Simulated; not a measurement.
# Charge state −2 of V_B in BP (F-43m)

How does the lattice of BP (F-43m) respond to V_B at charge −2, and which states lie at the filling edge? The model is a cell of 36 host atoms with 1 B taken out.

Program: an electronic-structure code. Level of theory: plane-wave PAW DFT, r2SCAN; relaxation and single points of a defect supercell at fixed charge in a uniform background. Results are calculated unless marked as measured.

## Step 1: The starting structure

The cell holds 35 atoms: 17 B and 18 P. Its edges and angles: a = 6.415 Å, b = 9.623 Å, c = 9.623 Å, α = 60.0°, β = 60.0°, γ = 60.0°. It derives from BP (space group F-43m). Nearest the centre at fractional (0.500, 0.333, 0.667): P4 at 1.96 Å, P22 at 1.96 Å, P6 at 1.96 Å, P10 at 1.96 Å, B9 at 3.21 Å, B11 at 3.21 Å, B32 at 3.21 Å, B5 at 3.21 Å. The cell carries charge −2.

As a file:

```xyz
35
Lattice="0.0000 4.5364 4.5364 6.8046 0.0000 6.8046 6.8046 6.8046 0.0000" Properties=species:S:1:pos:R:3 pbc="T T T"
B     0.0000    0.0000    0.0000
P     3.4023    3.4023    3.4023
B     2.2682    2.2682    0.0000
P     5.6705    5.6705    3.4023
B     4.5364    4.5364    0.0000
P     7.9386    7.9386    3.4023
B     2.2682    0.0000    2.2682
P     5.6705    3.4023    5.6705
B     4.5364    2.2682    2.2682
P     7.9386    5.6705    5.6705
B     6.8046    4.5364    2.2682
P    10.2068    7.9386    5.6705
B     4.5364    0.0000    4.5364
P     7.9386    3.4023    7.9386
B     6.8046    2.2682    4.5364
P    10.2068    5.6705    7.9386
B     9.0727    4.5364    4.5364
P    12.4750    7.9386    7.9386
B     0.0000    2.2682    2.2682
P     3.4023    5.6705    5.6705
B     2.2682    4.5364    2.2682
P     5.6705    7.9386    5.6705
B     4.5364    6.8046    2.2682
P     7.9386   10.2068    5.6705
B     2.2682    2.2682    4.5364
P     5.6705    5.6705    7.9386
B     4.5364    4.5364    4.5364
P     7.9386    7.9386    7.9386
P    10.2068   10.2068    7.9386
B     4.5364    2.2682    6.8046
P     7.9386    5.6705   10.2068
B     6.8046    4.5364    6.8046
P    10.2068    7.9386   10.2068
B     9.0727    6.8046    6.8046
P    12.4750   10.2068   10.2068
```

Known beforehand: the electronic dielectric constant, 9.31, and the static one, 9.42, computed on the host (DFPT, PBEsol, on the r2SCAN cell), and a cell off the functional's own equilibrium shifts the ionic part.

The cell's shortest repeat is 6.4 Å.

The total moment is held at 1 μB.

## Step 2: Relaxing the atoms, r2SCAN

Each atom starts 0.05 Å or so off its site in a random direction: a symmetric start keeps its symmetry, and would miss off-centre moves and Jahn–Teller distortions. Forces are taken at one point at (¼, ¼, ¼). The cell holds 2 electrons more than the neutral one, with a uniform background that keeps it neutral on the whole. The electron count is odd, so at least one spin is unpaired; this run locks the moment at 1 μB.

Contents of qm2_M1.relax/input.yaml:

```yaml
crystal:
  lattice:
    - [0.0, 2.26818541, 2.26818541]
    - [2.26818541, 0.0, 2.26818541]
    - [2.26818541, 2.26818541, 0.0]
  atoms:
    - { symbol: B, position: [0.0, 0.0, 0.0] }
    - { symbol: P, position: [0.75, 0.75, 0.75] }
  supercell: [2, 3, 3]
  defects: [{ vacancy: 28 }]
total_charge: -2
basis:
  ecutwfc: 500
  xc_grid: 2
hamiltonian:
  xc: r2scan
  pseudopotentials: { kind: paw, paw: { folder: soft_1 } }
kpoints:
  mp_grid: { grid: [1, 1, 1], shift: [0.25, 0.25, 0.25] }
magnetization:
  spin_polarized: true
  initial_magnetization: 1
  spin_locking: { lock_magnetization: hard }
scf:
  occupations: { method: fixed }
  max_iter: 80
output:
  forces: true
  charged_corrections: { epsilon: 9.31, static_epsilon: 9.42 }
relax:
  f_tol: 0.02
  max_steps: 80
  random_displacement: { amplitude: 0.05, seed: 4726 }
checkpoint:
  write: "../qm2_M1.relax.run"
  compress: false
  write_wavefunctions: true
  write_every: 100000
```

Started as:

```sh
$ dft run input.yaml --threads 4 --pin off --max-ram 7536MiB --backend cpu --events-out ev --progress --plain --runs-dir out
```

Numbers of over 12 decimals in the logs are rounded to 6 here.

The program printed:

```text
[... repeated set-up lines and file paths are left out, and long positions are rounded to six places ...]
Warning: This run holds its total moment fixed (magnetization.spin_locking.lock_magnetization: hard) and mixes its density by anderson or broyden (scf.mixing.algorithm, typed or taken by auto). [...]
Engine: dft, x86_64-unknown-linux-gnu
Pseudopotentials: kind: paw
Pseudopotential: B, paw, valence charge 3, recommended cutoff 500 eV (meta_gga), soft_1/B.paw
Pseudopotential: P, paw, valence charge 5, recommended cutoff 500 eV (meta_gga), soft_1/P.paw
Functional definition: r2SCAN
  parameter k0 = 0.174
  parameter k1 = 0.065
  parameter a1 = 4.9479
  exchange = r2scan_x(k0 = k0, k1 = k1, a1 = a1)
  correlation = r2scan_c
Crystal: 35 atoms, lattice volume = 420.086 Å³
Basis set: ecut = 500 eV, 10687 PW (Γ), exchange–correlation on 96×144×144 points (8 copies of the dense FFT grid, shifted against one another)
Bands: 107, of which v1, the nominal top of the filled ones, is band 72 counted from 1 (71 counted from 0)
Symmetry: 1 space group operations
k-points: 1
Non-local potential: B, projectors of the file, l = 0: 2, l = 1: 2, l = 2: 1
Non-local potential: P, projectors of the file, l = 0: 2, l = 1: 2, l = 2: 1
PAW form: soft (Blöchl's): semilocal exchange-correlation on the pseudo side does not see the compensation charge
PAW frozen core: B, regenerated for the run's functional (the file was generated under x = pbe(κ = 0.804, μ = 0.219515), c = pbe(β = 0.066725))
PAW frozen core: P, regenerated for the run's functional (the file was generated under x = pbe(κ = 0.804, μ = 0.219515), c = pbe(β = 0.066725))
PAW one-centre angular grid: B, 302 points (default); XC on 223 of its mesh's 2233 points in the sphere
PAW one-centre angular grid: P, 302 points (default); XC on 160 Gauss nodes
Initial density: superposition of atomic densities (chi_scale 0.1, normalization cell)
Starting moments: Σ|m| = 1 μB on 35 of 35 sites
Initial wavefunctions: pseudopotential atomic-orbital guess
Functional: x = r2scan, c = r2scan; τ floored in thin density (d = 2e-4 eV/Å³)
SCF iter   1: F=—  HF=-16324.589286 eV  |F-HF|=—  |Δ(HF+E_count)|=         —  Δρ=4.11e-2 (↑4.11e-2 ↓4.09e-2)  dr2=3.13e1  dr2_τ=9.40e-1  dr2_m=5.27e-2  M=1.000 μB ∫|m|=1.008 μB  β_m=1.20  ethr=3.10e-3  ⟨swp⟩=6.0  Hψ=806  notcnv=0  defer=66
preconditioner: auto → Resta (q_TF=auto, 2.280 Å⁻¹)  ε∞=4.6  [insulator: Δε(μ)=0.384 eV  Ē_g=11.465 eV  n_scr=82 (ndim 8)  ℏωp=21.7 eV  f_vac=0.000  ε∞_Penn≈4.6]
spin=Collinear: Resta preconditioning applied to the charge; magnetization (m = ρ↑ − ρ↓) channel mixes plain (no charge-response kernel on spin).
SCF iter   2: F=—  HF=-16320.848828 eV  |F-HF|=—  |Δ(HF+E_count)|=    3.74e0  Δρ=2.82e-2 (↑2.82e-2 ↓2.82e-2)  dr2=1.39e1  dr2_τ=2.91e-2  dr2_m=9.82e-4  M=1.000 μB ∫|m|=1.147 μB  β_m=1.20  ethr=3.10e-3  ⟨swp⟩=2.0  Hψ=347  notcnv=0  defer=63  κ⁻¹=1.0e0(r=1)
SCF iter   3: F=—  HF=-16318.765359 eV  |F-HF|=—  |Δ(HF+E_count)|=    2.08e0  Δρ=1.02e-2 (↑1.01e-2 ↓1.02e-2)  dr2=1.57e0  dr2_τ=6.57e-3  dr2_m=1.07e-3  M=1.000 μB ∫|m|=1.230 μB  β_m=1.20  ethr=3.10e-3  ⟨swp⟩=3.0  Hψ=313  notcnv=0  defer=66  κ⁻¹=6.6e-2(r=2)
SCF iter   4: F=—  HF=-16318.722834 eV  |F-HF|=—  |Δ(HF+E_count)|=   4.25e-2  Δρ=5.11e-3 (↑5.09e-3 ↓5.11e-3)  dr2=4.47e-1  dr2_τ=1.41e-3  dr2_m=1.91e-4  M=1.000 μB ∫|m|=1.201 μB  β_m=1.20  ethr=1.10e-3  ⟨swp⟩=3.0  Hψ=331  notcnv=0  defer=67  κ⁻¹=6.8e-3(r=3)
SCF iter   5: F=—  HF=-16318.706886 eV  |F-HF|=—  |Δ(HF+E_count)|=   1.59e-2  Δρ=9.83e-4 (↑9.83e-4 ↓9.66e-4)  dr2=1.19e-2  dr2_τ=2.47e-4  dr2_m=3.07e-4  M=1.000 μB ∫|m|=1.171 μB  β_m=1.20  ethr=3.13e-4  ⟨swp⟩=3.0  Hψ=303  notcnv=0  defer=67  κ⁻¹=2.3e-4(r=4)
SCF iter   6: F=—  HF=-16318.710819 eV  |F-HF|=—  |Δ(HF+E_count)|=   3.93e-3  Δρ=6.59e-4 (↑6.59e-4 ↓6.28e-4)  dr2=3.91e-3  dr2_τ=9.43e-5  dr2_m=3.78e-5  M=1.000 μB ∫|m|=1.191 μB  β_m=1.20  ethr=8.32e-6  ⟨swp⟩=4.0  Hψ=314  notcnv=0  defer=67  κ⁻¹=1.2e-4(r=5)
SCF iter   7: F=—  HF=-16318.712404 eV  |F-HF|=—  |Δ(HF+E_count)|=   1.58e-3  Δρ=3.81e-4 (↑3.69e-4 ↓3.81e-4)  dr2=1.44e-3  dr2_τ=3.10e-5  dr2_m=1.21e-5  M=1.000 μB ∫|m|=1.191 μB  β_m=1.20  ethr=2.73e-6  ⟨swp⟩=3.0  Hψ=348  notcnv=0  defer=67  κ⁻¹=2.9e-5(r=6)
SCF iter   8: F=—  HF=-16318.712957 eV  |F-HF|=—  |Δ(HF+E_count)|=   5.53e-4  Δρ=1.93e-4 (↑1.93e-4 ↓1.88e-4)  dr2=3.83e-4  dr2_τ=6.17e-6  dr2_m=2.56e-6  M=1.000 μB ∫|m|=1.187 μB  β_m=1.20  ethr=1.01e-6  ⟨swp⟩=2.0  Hψ=274  notcnv=0  defer=67  κ⁻¹=1.0e-5(r=7)
SCF iter   9: F=—  HF=-16318.713173 eV  |F-HF|=—  |Δ(HF+E_count)|=   2.16e-4  Δρ=7.03e-5 (↑5.00e-5 ↓7.03e-5)  dr2=5.57e-5  dr2_τ=5.04e-7  dr2_m=5.75e-6  M=1.000 μB ∫|m|=1.188 μB  β_m=1.20  ethr=2.68e-7  ⟨swp⟩=2.5  Hψ=324  notcnv=0  defer=67  κ⁻¹=2.0e-6(r=8)
SCF iter  10: F=—  HF=-16318.713193 eV  |F-HF|=—  |Δ(HF+E_count)|=   2.01e-5  Δρ=4.36e-5 (↑3.04e-5 ↓4.36e-5)  dr2=2.91e-5  dr2_τ=1.66e-7  dr2_m=1.62e-6  M=1.000 μB ∫|m|=1.188 μB  β_m=1.20  ethr=3.90e-8  ⟨swp⟩=2.0  Hψ=273  notcnv=0  defer=67  κ⁻¹=4.0e-7(r=8)
SCF iter  11: F=—  HF=-16318.713197 eV  |F-HF|=—  |Δ(HF+E_count)|=   4.18e-6  Δρ=1.51e-5 (↑1.44e-5 ↓1.51e-5)  dr2=3.34e-6  dr2_τ=5.20e-8  dr2_m=1.74e-7  M=1.000 μB ∫|m|=1.188 μB  β_m=1.20  ethr=6.99e-9  ⟨swp⟩=3.0  Hψ=719  notcnv=0  κ⁻¹=1.6e-6(r=8)
SCF iter  12: F=—  HF=-16318.713198 eV  |F-HF|=—  |Δ(HF+E_count)|=   4.96e-7  Δρ=8.71e-6 (↑6.98e-6 ↓8.71e-6)  dr2=1.18e-6  dr2_τ=2.02e-8  dr2_m=5.84e-8  M=1.000 μB ∫|m|=1.188 μB  β_m=1.20  ethr=2.33e-9  ⟨swp⟩=4.0  Hψ=554  notcnv=0  κ⁻¹=1.4e-6(r=8)
SCF iter  13: F=-16318.713198 eV  HF=-16318.713198 eV  |F-HF|=9.28e-9  |Δ(HF+E_count)|=   5.84e-8  Δρ=4.18e-6 (↑4.18e-6 ↓3.29e-6)  dr2=1.63e-7  dr2_τ=6.50e-9  dr2_m=9.21e-9  M=1.000 μB ∫|m|=1.188 μB  ethr=8.25e-10  ⟨swp⟩=4.0  Hψ=490  notcnv=0
SCF 1 converged in 13 iterations: F = -16318.713198 eV  dr2 = 1.63e-7
  greatest PAW one-centre occupation: 0.792 electrons in one spin orbital (limit 2), on the P atom at site 5 (counted from 0), in its partial waves of l = 0
relax step   1: F+E_penalty+E_count = -16318.71319768 eV  Δ(F+E_penalty+E_count) = +0.000e0 eV  max|allowed force component| = 1.980e0 eV/Å  Δτ_max = 0.0000 Å  (13 SCF iters, dr2 threshold 1.00e-5 eV, accepted)
[... the SCF cycles and remarks between the steps are left out from here to the last step ...]
relax step   2: F+E_penalty+E_count = -16319.48377722 eV  Δ(F+E_penalty+E_count) = -7.706e-1 eV  max|allowed force component| = 9.059e-1 eV/Å  Δτ_max = 0.1287 Å  (7 SCF iters, dr2 threshold 1.00e-4 eV, accepted)
[...]
iter 1 solved again at ethr=1.00e-12 eV; its pass at ethr=3.10e-3 eV (dr2=5.10e-10 eV) is discarded
SCF iter   1: F=—  HF=-16319.688408 eV  |F-HF|=—  |Δ(HF+E_count)|=         —  Δρ=2.28e-7 (↑2.08e-7 ↓2.28e-7)  dr2=5.05e-10  dr2_τ=5.94e-12  dr2_m=4.45e-11  M=1.000 μB ∫|m|=1.191 μB  β_m=1.20  ethr=1.00e-12  ⟨swp⟩=2.5  Hψ=722  notcnv=0
SCF iter   2: F=-16319.688408 eV  HF=-16319.688408 eV  |F-HF|=8.55e-11  |Δ(HF+E_count)|=  7.28e-12  Δρ=1.50e-7 (↑1.43e-7 ↓1.50e-7)  dr2=2.84e-10  dr2_τ=1.67e-12  dr2_m=3.88e-12  M=1.000 μB ∫|m|=1.191 μB  ethr=1.00e-12  ⟨swp⟩=2.0  Hψ=365  notcnv=0
SCF 6 converged in 2 iterations: F = -16319.688408 eV  dr2 = 2.84e-10
NSCF: frozen V_eff on 1 k-points
the band table was solved once a step of the walk had ended and its energy, with any forces and stress, was formed, with the checks that follow a solve (889 applications of the Hamiltonian). They found nothing against the state; [...]
SCF converged after 2 iterations
Stability not checked: this state was not tested for a lower state beside it, because the mixer in use, unlike msr1, does not test its closes by its own steps (another_mixer; see scf.mixing.algorithm and scf.lower_state_search)
Magnetization: 1.0000 μB (72.0000 up, 71.0000 down)
Absolute magnetization: 1.1951 μB (∫|ρ↑−ρ↓|, with the PAW one-centre terms)
Spin contamination: 0.0059 ħ² per cell (⟨S²⟩ above its minimum at these occupations)
Per-site moments (μB) at R_I (Å): [(-0.000730646, 0.806575), (0.010593, 0.803930), (-0.000272242, 0.808101), [... 32 left out ...]
Free energy (F): -16319.688408 eV
Harris-Foulkes:  -16319.688408 eV  (|F-HF|=8.55e-11)
Internal energy: -16319.688408 eV  (E = F + TS)
E sigma→0 (E₀):  -16319.688408 eV
Fermi energy:    9.642578 (↑ 9.623389, ↓ 9.642578) eV
--- Per-component energies (eV) ---
  E_band       = 324.899602
  E_kinetic    = 2149.519431
  E_local      = -1116.459980  (includes V_loc(G=0)·N_el)
  E_nonlocal   = 698.548109
  E_hartree    = 316.142424
  E_xc         = -1811.968285
  E_vxc        = -1944.475110  (∫ρ·V_xc dr)
  E_paw        = -11543.266115  (= ΣΔE_a)
  E_vpaw       = -183.047664  (= ΣTr[D̂ρ^β])
  E_aug_tail   = 0.000005  (compensation charges beyond the density's cutoff)
  E_vtau       = 88.529930  (kinetic-family band-sum trace: ∫τ·v_τ [+ j·A + Jᵃ·Aᵃ] dr)
  E_ewald      = -5010.255319
  E_core_change = -1.948678  (= ΣΔE_core)
  E_smearing   = -0.000000  (= −TS)
  E_closure    = 0.000000  (closes the sum)
  E_deformation_potential = -31.846211  (in the stress; not in F)
  Σ components = -16319.688408   (vs F -16319.688408, Δ=0.00e0)
--- Forces (eV/Å), atoms counted from 1 ---
  atom   1  B     -0.00109097     0.00074816     0.00058037
  atom   2  P      0.00536187    -0.00314185     0.00557198
  atom   3  B      0.00061182     0.00354697     0.00426515
  atom   4  P      0.01979976     0.01028384     0.00025963
  atom   5  B      0.00002791    -0.00587452    -0.00207314
  atom   6  P      0.00724762    -0.00438679    -0.01639677
  atom   7  B     -0.00099214     0.00800856     0.00475492
  atom   8  P      0.01364032    -0.00258320    -0.00263253
  atom   9  B      0.00264317     0.00238764    -0.00099116
  atom  10  P      0.00395010    -0.01026363     0.00587849
  atom  11  B     -0.00368158    -0.00698543    -0.01162075
  atom  12  P     -0.00924049     0.00141945     0.00038610
  atom  13  B      0.00007696    -0.00284162     0.00275545
  atom  14  P     -0.00586750     0.00399394    -0.00657287
  atom  15  B     -0.00150216     0.00261721    -0.00002248
  atom  16  P      0.00947193     0.00417494     0.00419011
  atom  17  B     -0.00989924     0.00535752     0.00002704
  atom  18  P      0.01111511    -0.00059685    -0.00240850
  atom  19  B      0.00647610    -0.00030645    -0.00254802
  atom  20  P     -0.01207565    -0.01746296     0.00330278
  atom  21  B     -0.00896026     0.00037308     0.00157163
  atom  22  P      0.00689139     0.00196524     0.01264702
  atom  23  B     -0.00805476    -0.01468110     0.00192140
  atom  24  P     -0.00139712    -0.00828272     0.00470047
  atom  25  B     -0.00299135     0.00249960     0.00863148
  atom  26  P     -0.00062926    -0.00020929     0.00412077
  atom  27  B     -0.00812677     0.00384450    -0.00151087
  atom  28  P      0.00152659     0.00667092     0.00071918
  atom  29  P      0.00063929     0.00047067    -0.00092747
  atom  30  B     -0.00870093    -0.00454677    -0.00193505
  atom  31  P     -0.00265743    -0.00126347    -0.00289661
  atom  32  B      0.00964319    -0.00231645     0.00485333
  atom  33  P     -0.01039991     0.01108722    -0.01343206
  atom  34  B     -0.00110896     0.01172082    -0.00312686
  atom  35  P     -0.00162896     0.00510802    -0.00176084
  max |Σ_I F_I| component: 5.35e-4 eV/Å
--- Charged-cell corrections in eV (Makov–Payne, q = -2.000 e, ε = 9.420) ---
  F (periodic)     = -16319.688408  (uncorrected; the corrections below are reported, never added to it)
  E_corr1          = +1.144755  (monopole, q²α_M/2εL)
  F Makov-Payne    = -16318.543653  (F + E_corr1; no measured alignment; for a localised charge, not one spread in a band: unchecked)
  no potential alignment in this run, which stands beside a crystal: run the host's input off dft write-host-input, and read the two finished runs by dft place-levels (neither reads a slab, a wire or a sheet, whose cell leaves a vacuum)
--- Band table (eV) ---
  k-point 0 ↑: bands = ["-7.1261", "-5.5346", "-5.3399", "-5.3397", [... 99 left out ...] "14.8981", "14.9174", "15.0443", "15.0739"]
  k-point 0 ↓: bands = ["-7.1021", "-5.5107", "-5.3269", "-5.3136", [... 99 left out ...] "14.9344", "14.9976", "15.0915", "15.1134"]
--- Relaxed structure (5 steps of the walk, 4 accepted, 0 SCFs on fresh bases) ---
  F+E_penalty+E_count = -16319.68840791 eV   max|allowed force component| = 1.980e-2 eV/Å
  atoms:
    - { symbol: B, position: [-0.002172, 0.001292, 0.001509] }
    - { symbol: P, position: [0.375550, 0.250054, 0.250175] }
    - { symbol: B, position: [-0.002535, 0.000808, 0.335861] }
    - { symbol: P, position: [0.383335, 0.252511, 0.587474] }
    - { symbol: B, position: [0.000288, 0.002882, 0.665633] }
    - { symbol: P, position: [0.374327, 0.254567, 0.914224] }
    - { symbol: B, position: [-0.000271, 0.332220, 0.003363] }
    - { symbol: P, position: [0.375798, 0.579940, 0.252611] }
    - { symbol: B, position: [-2.0829546510392483e-6, 0.330433, 0.338194] }
    - { symbol: P, position: [0.373749, 0.579153, 0.589726] }
    - { symbol: B, position: [0.009229, 0.328088, 0.663187] }
    - { symbol: P, position: [0.376994, 0.581695, 0.916826] }
    - { symbol: B, position: [-0.002256, 0.667151, 0.002414] }
    - { symbol: P, position: [0.375307, 0.915671, 0.250717] }
    - { symbol: B, position: [-0.002312, 0.666397, 0.336414] }
    - { symbol: P, position: [0.375711, 0.914901, 0.585231] }
    - { symbol: B, position: [-0.000653, 0.668468, 0.667297] }
    - { symbol: P, position: [0.375911, 0.917530, 0.915065] }
    - { symbol: B, position: [0.497711, 0.003905, -0.000935] }
    - { symbol: P, position: [0.872707, 0.250137, 0.252349] }
    - { symbol: B, position: [0.497741, 0.000524, 0.335698] }
    - { symbol: P, position: [0.855882, 0.253328, 0.588797] }
    - { symbol: B, position: [0.495354, 0.004841, 0.665626] }
    - { symbol: P, position: [0.877694, 0.250093, 0.913574] }
    - { symbol: B, position: [0.498572, 0.332582, 0.002135] }
    - { symbol: P, position: [0.875503, 0.579986, 0.252122] }
    - { symbol: B, position: [0.495246, 0.330485, 0.339901] }
    - { symbol: P, position: [0.877445, 0.578422, 0.585228] }
    - { symbol: P, position: [0.874691, 0.582312, 0.917379] }
    - { symbol: B, position: [0.496509, 0.667992, 0.003115] }
    - { symbol: P, position: [0.875443, 0.915457, 0.250555] }
    - { symbol: B, position: [0.497493, 0.663947, 0.339024] }
    - { symbol: P, position: [0.872630, 0.917344, 0.585196] }
    - { symbol: B, position: [0.498450, 0.666932, 0.667680] }
    - { symbol: P, position: [0.875688, 0.916876, 0.915183] }
```

Elapsed: 20 s, on 4 threads of AMD EPYC 9B45 (Zen 5), shared host; peak memory 1.2 GiB.

Relaxation path:

| step | energy less that of the first step (eV) | largest force component (eV/Å) |
| --- | --- | --- |
| 1 | 0.0000 | 1.9801 |
| 2 | -0.7706 | 0.9059 |
| 3 | -0.9645 | 0.2180 |
| 4 | -0.7753 | 0.6613 |
| 5 | -0.9752 | 0.0198 |

Relaxation step 4 was tried and not accepted.

The atoms that moved most (Å, from the sites as typed, ahead of the random displacement, the mean shift of all atoms taken out):

| atom | dx | dy | dz | length |
| --- | --- | --- | --- | --- |
| P22 | 0.051 | -0.056 | -0.059 | 0.096 |
| P4 | 0.036 | 0.059 | 0.060 | 0.092 |
| B11 | -0.069 | 0.011 | 0.011 | 0.070 |
| P6 | 0.005 | -0.027 | 0.033 | 0.043 |
| P10 | 0.006 | 0.031 | -0.029 | 0.043 |
| B23 | 0.017 | -0.035 | 0.017 | 0.042 |
| B27 | 0.016 | 0.016 | -0.036 | 0.042 |
| P28 | -0.030 | 0.017 | -0.017 | 0.038 |

Final coordinates:

```xyz
35
Lattice="0.0000 4.5364 4.5364 6.8046 0.0000 6.8046 6.8046 6.8046 0.0000" Properties=species:S:1:pos:R:3 pbc="T T T"
B     0.0191    0.0004   -0.0011
P     3.4038    3.4060    3.4051
B     2.2909    2.2739   -0.0060
P     5.7157    5.7365    3.4572
B     4.5489    4.5306    0.0209
P     7.9531    7.9190    3.4303
B     2.2835    0.0217    2.2594
P     5.6651    3.4237    5.6510
B     4.5497    2.3012    2.2484
P     7.9537    5.7083    5.6363
B     6.7452    4.5546    2.2744
P    10.1968    7.9488    5.6684
B     4.5561    0.0062    4.5294
P     7.9368    3.4085    7.9333
B     6.8237    2.2787    4.5240
P    10.2077    5.6866    7.9299
B     9.0893    4.5377    4.5457
P    12.4700    7.9319    7.9487
B     0.0202    2.2514    2.2844
P     3.4192    5.6760    5.6610
B     2.2878    4.5422    2.2615
P     5.7303    7.8891    5.6064
B     4.5622    6.7764    2.2801
P     7.9182   10.1980    5.6833
B     2.2776    2.2762    4.5248
P     5.6621    5.6872    7.9182
B     4.5617    4.5595    4.4954
P     7.9181    7.9626    7.9163
P    10.2047   10.2103    7.9303
B     4.5666    2.2735    6.7977
P     7.9342    5.6763   10.2006
B     6.8248    4.5637    6.7747
P    10.2241    7.9406   10.2007
B     9.0814    6.8044    6.7993
P    12.4663   10.1999   10.2114
```

The largest force component ends at 0.0198 eV/Å, within the tolerance of 0.02 eV/Å. The energy fell by 0.98 eV, counted from the randomly displaced start.

Neighbours of the ideal centre at the end:

| atom | distance (Å) |
| --- | --- |
| P22 | 1.864 |
| P4 | 1.868 |
| P10 | 1.932 |
| P6 | 1.945 |
| B32 | 3.167 |
| B27 | 3.174 |
| B23 | 3.181 |
| B19 | 3.184 |
| B9 | 3.184 |
| B11 | 3.191 |
| B5 | 3.195 |
| B34 | 3.210 |
| B17 | 3.218 |
| B25 | 3.220 |
| B7 | 3.225 |

(Continued in part 2 of 2.)

[Logs are printed without paths, hosts, clocks, repeated set-up lines and the standing remarks that a program may print on its own settings, such as how far it seeks lower states.]

[Hosts, paths, dates, database ids (printed as entryN), source tags and the programs' standing remarks are cut or masked in the printed files.]

[A defect's name tells the site on which it was built; relaxed atoms can leave that site.]

[For some hosts the program warned that the k-mesh of the response run may be too coarse for force constants and the static dielectric constant; such warnings are not shown here.]
